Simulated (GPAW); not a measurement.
# Energy-loss spectra of AlP at finite momentum

Wanted: the plasmon energy of AlP and how it moves with q. The cell comes from an older database entry, whose edges can differ from later determinations, mostly by under a per cent.

Program: GPAW 26.7.0. Level of theory: DFT, PBE, plane-wave PAW (GPAW data sets), scalar-relativistic, RPA, finite momentum transfer. Results are calculated unless marked as measured.

Most raw output is cut from this account.

The database entry behind the starting cell differs from later determinations by our own check (0.1 to 0.3 % short, probably kX units), so it need not match the best structure at ambient conditions.

## 1. Set-up

The structure is cubic, space group F-43m (No. 216). The conventional cell has a = 5.451 Å, b = 5.451 Å, c = 5.451 Å, α = 90.00°, β = 90.00°, γ = 90.00°. Nearest to P lie 4 Al at 2.36 Å. Nearest to Al lie 4 P at 2.36 Å. Farther neighbours are not listed.

## 2. Ground state

First the ground state: is it a metal or has it a gap?

This step: DFT, PBE, plane-wave PAW (GPAW data sets), scalar-relativistic, ground state (GPAW 26.7.0).

File gs.py:

```python
from ase import Atoms
from ase.dft.bandgap import bandgap
from gpaw import GPAW, PW, FermiDirac

atoms = Atoms(['P', 'Al'],
              cell=[[0.000000000000, 2.725500000000, 2.725500000000],
                    [2.725500000000, 0.000000000000, 2.725500000000],
                    [2.725500000000, 2.725500000000, 0.000000000000]],
              scaled_positions=[[0.750000000000, 0.750000000000, 0.750000000000],
                                [0.000000000000, 0.000000000000, 0.000000000000]],
              pbc=[True, True, True])
atoms.calc = GPAW(mode=PW(500), xc='PBE', kpts={'size': (7, 7, 7), 'gamma': True},
                  occupations=FermiDirac(0.05), maxiter=150, txt='gs.txt')
print('energy (eV)', atoms.get_potential_energy())
print('Fermi level (eV)', atoms.calc.get_fermi_level())
print('valence electrons', atoms.calc.get_number_of_electrons())
print('gap (eV)', bandgap(atoms.calc, output=None)[0])
print('direct gap (eV)', bandgap(atoms.calc, direct=True, output=None)[0])
atoms.calc.write('gs.gpw')
```

The run is started by

```bash
OMP_NUM_THREADS=1 python gs.py
```

Wall time 4.2 s (1 thread of Intel Xeon Platinum 8488C (Sapphire Rapids), shared host); peak memory 0.13 GiB.

Read-outs, printed or worked out from the files:

```
energy                 : -10.32 eV
Fermi energy           : 5.133 eV
gap on the k-mesh      : 1.696 eV
direct gap on the mesh : 3.343 eV
electrons              : 8
```

There is a gap, 1.70 eV on this mesh (points off the mesh can give less).

## 3. Bands for the response

The response needs many more empty bands than the density does.

This step: DFT, PBE, plane-wave PAW (GPAW data sets), scalar-relativistic, bands at fixed density (GPAW 26.7.0).

File nscf.py:

```python
from ase.dft.bandgap import bandgap
from gpaw import GPAW, FermiDirac

calc = GPAW('gs.gpw').fixed_density(kpts={'size': (11, 11, 11), 'gamma': True}, nbands=31, convergence={'bands': 25},
                                    occupations=FermiDirac(0.001), txt='nscf.txt')
print('gap (eV)', bandgap(calc, output=None)[0])
print('direct gap (eV)', bandgap(calc, direct=True, output=None)[0])
print('top band over the Fermi level (eV)', min(calc.get_eigenvalues(kpt=k)[24] for k in range(len(calc.get_ibz_k_points()))) - calc.get_fermi_level())
calc.write('full.gpw', mode='all')
```

The run is started by

```bash
OMP_NUM_THREADS=1 python nscf.py
```

The job ended after 15 s (1 thread; peak memory 0.18 GiB).

This step gave:

* gap on the k-mesh: 1.620 eV

## 4. Loss at finite momentum

The inverse dielectric function at finite momentum is what electrons and inelastic X-rays measure.

This step: DFT, PBE, plane-wave PAW (GPAW data sets), scalar-relativistic, RPA, finite momentum transfer (GPAW 26.7.0).

File eels.py:

```python
import numpy as np
from gpaw.response.df import DielectricFunction

df = DielectricFunction('full.gpw', frequencies={'type': 'nonlinear', 'domega0': 0.03, 'omega2': 8},
                        ecut=50,
                        eta=0.15,
                        nbands=25,
                        txt='df.txt')
for i, q_c in enumerate([[0.0909090909, 0.0000000000, 0.0000000000], [0.1818181818, 0.0000000000, 0.0000000000], [0.2727272727, 0.0000000000, 0.0000000000], [0.3636363636, 0.0000000000, 0.0000000000]]):
    df.get_eels_spectrum(xc='RPA', q_c=np.array(q_c), filename=f'eels_{i}.csv')
```

The run is started by

```bash
OMP_NUM_THREADS=1 python eels.py
```

Run time: 16 s. Hardware: 1 thread; peak memory 0.23 GiB.

Read-outs, printed or worked out from the files:

```
centre of weight of the strongest loss peak in the window : 16.95 eV
```

The momentum lies along (-0.58, 0.58, 0.58); shown as far as the bands summed reach, 27 eV. Loss function −Im 1/ε(q,E) against energy loss; read off at these points:

```tsv
energy loss (eV)	q = 0.18 Å⁻¹	q = 0.36 Å⁻¹	q = 0.54 Å⁻¹	q = 0.73 Å⁻¹
0.0	0	0	0	0
1.0	0.00136	0.00126	0.00113	9.9e-4
2.0	0.00296	0.00274	0.00249	0.00221
3.0	0.00545	0.00544	0.00722	0.00637
4.0	0.0252	0.0179	0.0157	0.0168
5.0	0.0583	0.0449	0.0349	0.0308
6.0	0.0937	0.0806	0.0704	0.0507
7.0	0.113	0.108	0.0964	0.0841
8.0	0.180	0.205	0.149	0.133
9.0	0.256	0.175	0.187	0.174
10.0	0.279	0.295	0.270	0.187
11.0	0.379	0.337	0.322	0.280
12.0	0.515	0.491	0.467	0.384
13.0	0.697	0.711	0.731	0.593
14.0	1.35	1.22	0.958	0.857
15.0	2.16	1.76	1.33	1.02
15.7	3.11	2.35	1.73	1.21
16.0	2.85	2.34	1.72	1.25
17.0	3.08	3.12	2.53	1.73
17.3	3.15	3.03	2.55	1.90
18.0	3.00	2.78	2.78	2.28
18.5	2.45	2.55	2.67	2.54
18.7	2.22	2.64	2.81	2.44
19.0	2.02	2.40	2.61	2.30
20.0	1.27	1.42	1.78	2.34
21.0	0.740	0.925	1.30	1.78
22.0	0.569	0.681	0.919	1.21
23.0	0.424	0.489	0.636	0.840
24.0	0.298	0.369	0.457	0.566
25.0	0.274	0.278	0.304	0.374
26.0	0.255	0.242	0.243	0.281
27.0	0.190	0.177	0.181	0.196
```

The most distinct maxima of the loss function −Im 1/ε(q,E) (q = 0.18 Å⁻¹) lie at 15.7 and 17.3 eV, the highest at 17.3 eV.

## 5. Summary of results

```yaml
centre_of_weight_of_the_strongest_loss_peak_in_the_window: 17.0 eV
```

In words: At q = 0.18 Å⁻¹ the loss function has distinct maxima near 15.7 eV and 17.2 eV. Loss at finite momentum: the centre of weight of the main loss peak, taken over the points above half height, moves from 17.0 eV at q = 0.18 Å⁻¹ to 19.0 eV at 0.73 Å⁻¹. Heights and fine structure depend on the k-mesh and the broadening typed. The window ends at 27 eV, and stronger loss can lie above it. Excitons are missing, and the PBE gap shifts the onset of loss.

[Machine, clock and banner lines and Python warnings are left out of the logs.]

[Logs are printed without paths, hosts, clocks, repeated set-up lines and the standing remarks that a program may print on its own settings, such as how far it seeks lower states.]

[Hosts, paths, dates, database ids (printed as entryN), source tags and the programs' standing remarks are cut or masked in the printed files.]
